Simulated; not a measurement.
# NMR shift of metallic MgCd from a Zeeman field

Wanted: spin susceptibility and spin part of the Knight shift of MgCd, from the response to a Zeeman field.

Main program and level: unnamed code; DFT, PBE, plane-wave PAW, default files (PAW set soft_2), collinear spin, scalar-relativistic.

### 1. The structure

The structure is trigonal, space group R-3m (No. 166). The conventional cell has a = 3.225 Å, b = 3.225 Å, c = 14.451 Å, α = 90.00°, β = 90.00°, γ = 120.00°. Nearest to Cd lie 6 Mg at 3.04 Å and 6 Cd at 3.22 Å. Nearest to Mg lie 6 Cd at 3.04 Å and 6 Mg at 3.22 Å. Farther neighbours are not listed.

As a file:

```cif
data_structure
_symmetry_space_group_name_H-M 'P 1'
_symmetry_Int_Tables_number 1
_cell_length_a 5.1644
_cell_length_b 5.1644
_cell_length_c 5.1644
_cell_angle_alpha 36.387
_cell_angle_beta 36.387
_cell_angle_gamma 36.387
_cell_volume 43.39
loop_
_atom_site_label
_atom_site_type_symbol
_atom_site_fract_x
_atom_site_fract_y
_atom_site_fract_z
_atom_site_occupancy
Cd1 Cd 0.00000 0.00000 0.00000 1
Mg2 Mg 0.50000 0.50000 0.50000 1
```

The cell is a computed entry of the Materials Project; it need not be the form that is stable at ambient conditions.

### 2. Applying a field to the spins

A field acting on the spins alone polarises the electrons at the Fermi level, and through exchange the cores. The spin density that this leaves at a nucleus gives the contact field (2μ₀/3) μB ρ_s, and its ratio to B is the isotropic contact shift K; the spin-dipolar anisotropy is not included. The field, 400 T, is far above laboratory fields so that the moment stands clear of numerical noise; it splits the spins by 46 meV, against a smearing of 50 meV. The net moment comes from states near the Fermi level, so the mesh must be dense.

Input file input.yaml:

```yaml
crystal:
  lattice:
    - [1.6124705897, 0.930960329, 4.8171001975]
    - [-1.6124705897, 0.930960329, 4.8171001975]
    - [0.0, -1.8619206581, 4.8171001975]
  atoms:
    - { symbol: Cd, position: [0.0, 0.0, 0.0] }
    - { symbol: Mg, position: [0.5, 0.5, 0.5] }
kpoints:
  mp_grid: { grid: [20, 20, 20] }
scf:
  lower_state_search: "off"
  occupations: { method: fermi_dirac, width: 0.05 }
  convergence: { dr2_threshold: 1.0e-10 }
hamiltonian:
  xc: pbe
output:
  efg: { contact_densities: true, quadrupole_moments_barn: { Mg: 0.1994 } }
  forces: true
  dos: { de: 0.02 }
  write_density: true
  write_potential: true
  elf: true
  volumetric_format: npy
magnetization:
  spin_polarized: true
  magnetic_field: 400
```

The run is started by

```
dft run input.yaml --threads 2 --pin off --max-ram 4096MiB --backend cpu --events-out ev --progress --plain --runs-dir out
```

Numbers of over 12 decimals in the logs are rounded to 6 here.

What it wrote:

```text
[a pick of lines, long numbers rounded; other set-up, energy and force rows are left out]
Functional definition: PBE
Basis set: ecut = 420 eV, 863 PW (Γ), FFT grids on a1−a2, a2, −a2+a3, exchange–correlation on 48×72×48 points (8 copies of the dense FFT grid, shifted against one another)
Symmetry: 12 space group operations
k-points: 781 of 8000
SCF iter   1: F=—  HF=-10178.849566 eV  |F-HF|=—  |Δ(HF+E_count)|=         —  Δρ=2.28e-2 (↑2.27e-2 ↓2.28e-2)  dr2=1.65e0  dr2_m=1.87e-5  M=0.018 μB ∫|m|=0.018 μB  β_m=1.00  ethr=3.10e-3  ⟨swp⟩=5.4  Hψ=126186  notcnv=0
preconditioner: auto → Kerker (q_TF=auto, 2.566 Å⁻¹)  [metal: Δε(μ)=0.005 eV  Ē_g=10.640 eV  σ=0.050 eV  W_gap=0.02  n_scr=14 (ndim 8)  ℏωp=21.1 eV  f_vac=0.000  D(μ)=0.77/eV (n_scr^D=2)]
SCF iter   2: F=—  HF=-10177.782268 eV  |F-HF|=—  |Δ(HF+E_count)|=    1.07e0  Δρ=2.02e-2 (↑1.89e-2 ↓2.02e-2)  dr2=8.00e-1  dr2_m=7.33e-2  M=1.145 μB ∫|m|=1.145 μB  ethr=3.10e-3  ⟨swp⟩=2.0  Hψ=48022  notcnv=0
SCF iter   3: F=—  HF=-10178.447236 eV  |F-HF|=—  |Δ(HF+E_count)|=         —  Δρ=1.93e-2 (↑1.93e-2 ↓1.51e-2)  dr2=7.72e-1  dr2_m=4.34e-2  M=0.313 μB ∫|m|=0.335 μB  β_m=0.30  ethr=2.67e-3  ⟨swp⟩=2.0  Hψ=35920  notcnv=0
SCF iter   4: F=—  HF=-10178.415903 eV  |F-HF|=—  |Δ(HF+E_count)|=   3.13e-2  Δρ=1.33e-2 (↑1.33e-2 ↓1.16e-2)  dr2=4.45e-1  dr2_m=2.39e-2  M=0.252 μB ∫|m|=0.270 μB  β_m=0.30  ethr=2.57e-3  ⟨swp⟩=2.0  Hψ=45033  notcnv=0  defer=8
SCF iter   5: F=—  HF=-10178.341760 eV  |F-HF|=—  |Δ(HF+E_count)|=   7.41e-2  Δρ=8.69e-3 (↑7.17e-3 ↓8.69e-3)  dr2=5.28e-2  dr2_m=1.38e-2  M=0.200 μB ∫|m|=0.211 μB  β_m=0.30  ethr=1.48e-3  ⟨swp⟩=2.5  Hψ=49804  notcnv=0  defer=8
SCF iter   6: F=—  HF=-10178.348783 eV  |F-HF|=—  |Δ(HF+E_count)|=   7.02e-3  Δρ=4.71e-3 (↑4.71e-3 ↓4.58e-3)  dr2=3.27e-3  dr2_m=8.23e-3  M=0.159 μB ∫|m|=0.168 μB  β_m=0.30  ethr=1.76e-4  ⟨swp⟩=2.2  Hψ=67475  notcnv=0  defer=4
SCF iter   7: F=—  HF=-10178.359975 eV  |F-HF|=—  |Δ(HF+E_count)|=   1.12e-2  Δρ=3.73e-3 (↑3.73e-3 ↓3.54e-3)  dr2=1.17e-3  dr2_m=4.95e-3  M=0.129 μB ∫|m|=0.136 μB  β_m=0.30  ethr=1.09e-5  ⟨swp⟩=2.0  Hψ=35286  notcnv=0  defer=4
SCF iter   8: F=—  HF=-10178.366979 eV  |F-HF|=—  |Δ(HF+E_count)|=   7.00e-3  Δρ=2.76e-3 (↑2.75e-3 ↓2.76e-3)  dr2=4.80e-5  dr2_m=2.99e-3  M=0.105 μB ∫|m|=0.111 μB  β_m=0.30  ethr=3.91e-6  ⟨swp⟩=2.0  Hψ=52302  notcnv=0  defer=4
SCF iter   9: F=—  HF=-10178.379201 eV  |F-HF|=—  |Δ(HF+E_count)|=         —  Δρ=2.83e-4 (↑2.83e-4 ↓2.82e-4)  dr2=4.92e-5  dr2_m=1.75e-5  M=0.017 μB ∫|m|=0.017 μB  β_m=1.00  ethr=1.60e-7  ⟨swp⟩=6.8  Hψ=124440  notcnv=0
SCF iter  10: F=—  HF=-10178.379246 eV  |F-HF|=—  |Δ(HF+E_count)|=   4.53e-5  Δρ=1.75e-4 (↑1.75e-4 ↓1.52e-4)  dr2=3.74e-5  dr2_m=1.29e-6  M=0.022 μB ∫|m|=0.022 μB  β_m=1.00  ethr=1.60e-7  ⟨swp⟩=1.7  Hψ=44070  notcnv=0
SCF iter  11: F=—  HF=-10178.379259 eV  |F-HF|=—  |Δ(HF+E_count)|=   1.34e-5  Δρ=7.53e-5 (↑7.53e-5 ↓7.19e-5)  dr2=3.61e-6  dr2_m=1.12e-7  M=0.023 μB ∫|m|=0.023 μB  β_m=0.30  ethr=1.25e-7  ⟨swp⟩=2.0  Hψ=51631  notcnv=0
SCF iter  12: F=—  HF=-10178.379237 eV  |F-HF|=—  |Δ(HF+E_count)|=   2.21e-5  Δρ=4.33e-5 (↑4.13e-5 ↓4.33e-5)  dr2=1.04e-6  dr2_m=6.68e-8  M=0.023 μB ∫|m|=0.023 μB  β_m=0.56  ethr=1.20e-8  ⟨swp⟩=2.0  Hψ=48226  notcnv=0
SCF iter  13: F=—  HF=-10178.379250 eV  |F-HF|=—  |Δ(HF+E_count)|=   1.22e-5  Δρ=1.75e-5 (↑1.67e-5 ↓1.75e-5)  dr2=4.23e-7  dr2_m=7.93e-9  M=0.023 μB ∫|m|=0.023 μB  β_m=0.69  ethr=3.48e-9  ⟨swp⟩=2.0  Hψ=53213  notcnv=0
SCF iter  14: F=—  HF=-10178.379249 eV  |F-HF|=—  |Δ(HF+E_count)|=   1.22e-7  Δρ=3.44e-6 (↑3.44e-6 ↓3.42e-6)  dr2=4.83e-8  dr2_m=6.79e-10  M=0.023 μB ∫|m|=0.023 μB  β_m=0.84  ethr=1.41e-9  ⟨swp⟩=2.0  Hψ=40296  notcnv=0
SCF iter  15: F=—  HF=-10178.379249 eV  |F-HF|=—  |Δ(HF+E_count)|=   4.37e-9  Δρ=1.22e-6 (↑1.22e-6 ↓1.06e-6)  dr2=8.21e-9  dr2_m=2.39e-11  M=0.023 μB ∫|m|=0.023 μB  β_m=0.92  ethr=1.61e-10  ⟨swp⟩=1.9  Hψ=31636  notcnv=0
SCF iter  16: F=—  HF=-10178.379249 eV  |F-HF|=—  |Δ(HF+E_count)|=   2.67e-9  Δρ=4.13e-7 (↑4.13e-7 ↓4.09e-7)  dr2=2.34e-10  dr2_m=3.23e-12  M=0.023 μB ∫|m|=0.023 μB  β_m=0.96  ethr=2.74e-11  ⟨swp⟩=2.0  Hψ=33516  notcnv=0
SCF iter  17: F=-10178.379249 eV  HF=-10178.379249 eV  |F-HF|=5.46e-12  |Δ(HF+E_count)|=  2.55e-11  Δρ=9.29e-8 (↑8.23e-8 ↓9.29e-8)  dr2=7.59e-12  dr2_m=1.02e-12  M=0.023 μB ∫|m|=0.023 μB  β_m=0.92  ethr=1.00e-12  ⟨swp⟩=5.6  Hψ=119228  notcnv=0
SCF iter  18: F=-10178.379249 eV  HF=-10178.379249 eV  |F-HF|=5.46e-12  |Δ(HF+E_count)|=  5.46e-12  Δρ=2.92e-8 (↑2.92e-8 ↓2.21e-8)  dr2=4.79e-13  dr2_m=1.85e-13  M=0.023 μB ∫|m|=0.023 μB  β_m=0.96  ethr=1.00e-12  ⟨swp⟩=3.9  Hψ=113985  notcnv=0
SCF iter  19: F=-10178.379249 eV  HF=-10178.379249 eV  |F-HF|=1.82e-12  |Δ(HF+E_count)|=  3.64e-12  Δρ=4.20e-9 (↑4.20e-9 ↓3.16e-9)  dr2=3.20e-14  dr2_m=1.08e-15  M=0.023 μB ∫|m|=0.023 μB  ethr=1.00e-12  ⟨swp⟩=3.4  Hψ=99062  notcnv=0
SCF converged after 19 iterations
Magnetization: 0.0232 μB (15.0116 up, 14.9884 down)
Absolute magnetization: 0.0232 μB (∫|ρ↑−ρ↓|, with the PAW one-centre terms)
Per-site moments (μB) at R_I (Å): [(0.0055253, 1.255780), (0.0059231, 1.255780)]
Free energy (F): -10178.379249 eV
Fermi energy:    10.289914 eV
--- Forces (eV/Å), atoms counted from 1 ---
--- PAW observables at the nuclei: V_zz in 10²¹ V/m², potentials from the cell's mean, atoms counted from 1 ---
  atom   1  Cd V_zz =    -5.646553   η = 0.0000   by run symmetry: allowed
            electrostatic potential = -7705.431939 V   contact ρ = 1035963.901996 e/Å³   contact ρ_s (e/Å³): all electrons +0.303448, valence +0.301629
  atom   2  Mg V_zz =    -0.121236   η = 0.0000   by run symmetry: allowed   C_q = -0.5845 MHz
            electrostatic potential = -1103.845796 V   contact ρ = 7800.208534 e/Å³   contact ρ_s (e/Å³): all electrons +0.041625, valence +0.041420
--- Band table (eV; the first three rows and the last of 1562) ---
  k-point 0 ↑: bands = ["-92.6412", "-65.8210", "-53.6883", "-53.6745", "-53.6745", "-32.5761", "-32.5633", "-32.5633", "1.0671", "1.3580", "1.3580", "1.6937", "1.6937", "2.2425", "8.7676", "10.0970", "21.5960", "21.5960", "22.1798"]
  k-point 1 ↑: bands = ["-92.6412", "-65.8210", "-53.6883", "-53.6750", "-53.6747", "-32.5760", "-32.5638", "-32.5634", "1.0797", "1.3519", "1.3724", "1.6788", "1.6912", "2.2948", "8.7928", "10.1762", "20.5425", "21.1327", "21.8557"]
  k-point 2 ↑: bands = ["-92.6411", "-65.8209", "-53.6881", "-53.6762", "-53.6750", "-32.5758", "-32.5654", "-32.5638", "1.1129", "1.3354", "1.4144", "1.6359", "1.6837", "2.4546", "8.8718", "10.4081", "18.9723", "20.5128", "21.1692"]
  k-point 780 ↓: bands = ["-92.5940", "-65.7735", "-53.6409", "-53.6274", "-53.6274", "-32.5286", "-32.5156", "-32.5156", "1.1387", "1.4065", "1.4065", "1.7471", "1.7471", "3.6643", "4.6333", "16.6484", "18.6089", "20.7221", "20.7221"]
```

The job ended after 2.6 min (2 threads of Arm Neoverse N1, shared host; peak memory 1.1 GiB).

The moment is 0.0232 μB a cell, a spin susceptibility of 16.2 × 10⁻⁶ emu per mole of atoms. With 7.769 T for 1 e/Å³:

```
site  nucleus  contact shift (ppm)  from valence states  rest (mostly cores)
  Cd    113Cd                 5890                 5860                   35
  Mg     25Mg                  809                  805                  4.0
```

The split depends on the files: semicore shells that they treat as valence count in the first part.

### 3. Is the response linear?

The shift is a ratio that holds only while the moment grows in step with the field, so the field is doubled.

input.yaml: that of step 2 with these lines changed.

```diff
@@ -19,9 +19,4 @@
   forces: true
-  dos: { de: 0.02 }
-  write_density: true
-  write_potential: true
-  elf: true
-  volumetric_format: npy
 magnetization:
   spin_polarized: true
-  magnetic_field: 400
+  magnetic_field: 800
```

What it wrote:

```text
[a pick of lines, long numbers rounded; other set-up, energy and force rows are left out]
[...]
Basis set: ecut = 420 eV, 863 PW (Γ), FFT grids on a1−a3, a2−a3, a3, exchange–correlation on 48×48×72 points (8 copies of the dense FFT grid, shifted against one another)
Symmetry: 12 space group operations
k-points: 781 of 8000
[...]
SCF converged after 18 iterations
Magnetization: 0.0470 μB (15.0235 up, 14.9765 down)
Absolute magnetization: 0.0470 μB (∫|ρ↑−ρ↓|, with the PAW one-centre terms)
Per-site moments (μB) at R_I (Å): [(0.011193, 1.255780), (0.011979, 1.255780)]
Free energy (F): -10178.380061 eV
Fermi energy:    10.291006 eV
--- Forces (eV/Å), atoms counted from 1 ---
[...]
atom   1  Cd V_zz =    -5.657904   η = 0.0000   by run symmetry: allowed
[...]
atom   2  Mg V_zz =    -0.124760   η = 0.0000   by run symmetry: allowed   C_q = -0.6015 MHz
[...]
```

Run time: 2.5 min. Hardware: 2 threads; peak memory 1.1 GiB; 3.4 min of CPU time.

The moment goes from 0.0232 to 0.0470 μB, a factor of 2.02, and the shift of Cd from 5890 to 6030 ppm. The response is linear on all sites, to 3 % of the larger of shift and valence part or 3 ppm; the largest move is +133 ppm, on Cd.

### 4. How settled the numbers are

Each row names what differs in the settings from the first run, the PAW files staying the same unless named (PBE, default files (PAW set soft_2), mesh 20×20×20, fermi dirac smearing of 0.05 eV, cutoff 420 eV, 400 T). Shifts in ppm; times on 2 threads of Arm Neoverse N1, shared host.

```
               run     time  χ_s (10⁻⁶ emu/mol)    Cd   Mg
         first run  2.6 min                16.2  5890  809
fermi dirac 0.1 eV  2.1 min                17.4  6560  900
               LDA     89 s                15.8  6280  895
    volume × 0.960  1.7 min                15.3  5910  758
            1000 T  2.7 min                16.5  6110  834
```

### 5. Results

```json
{
 "113Cd contact shift": "5890 ppm",
 "25Mg contact shift": "809 ppm",
 "spin susceptibility": "16.2 × 10⁻⁶ emu per mole of atoms"
}
```

In words: The spin part of the Knight shift is 5890 ppm on Cd and 809 ppm on Mg in the first run. For its size, with shifts under 60 ppm counted as 60, Mg moves most with the settings. Widening the smearing to 0.1 eV changes the shift of Mg by +11 %. No row of the table has a finer mesh on this cell, so the value may still hold a sampling error. Another functional changes the shift of Mg by +11 % (LDA). Over the rows of this table on the first cell the shift spans 5890 to 6560 ppm on Cd and 809 to 900 ppm on Mg. 2 further runs of this session (failed, refused or on trial settings) are not shown. The orbital shift is left out.

[Logs are printed without paths, hosts, clocks, repeated set-up lines and the standing remarks that a program may print on its own settings, such as how far it seeks lower states.]

[Hosts, paths, dates, database ids (printed as entryN), source tags and the programs' standing remarks are cut or masked in the printed files.]
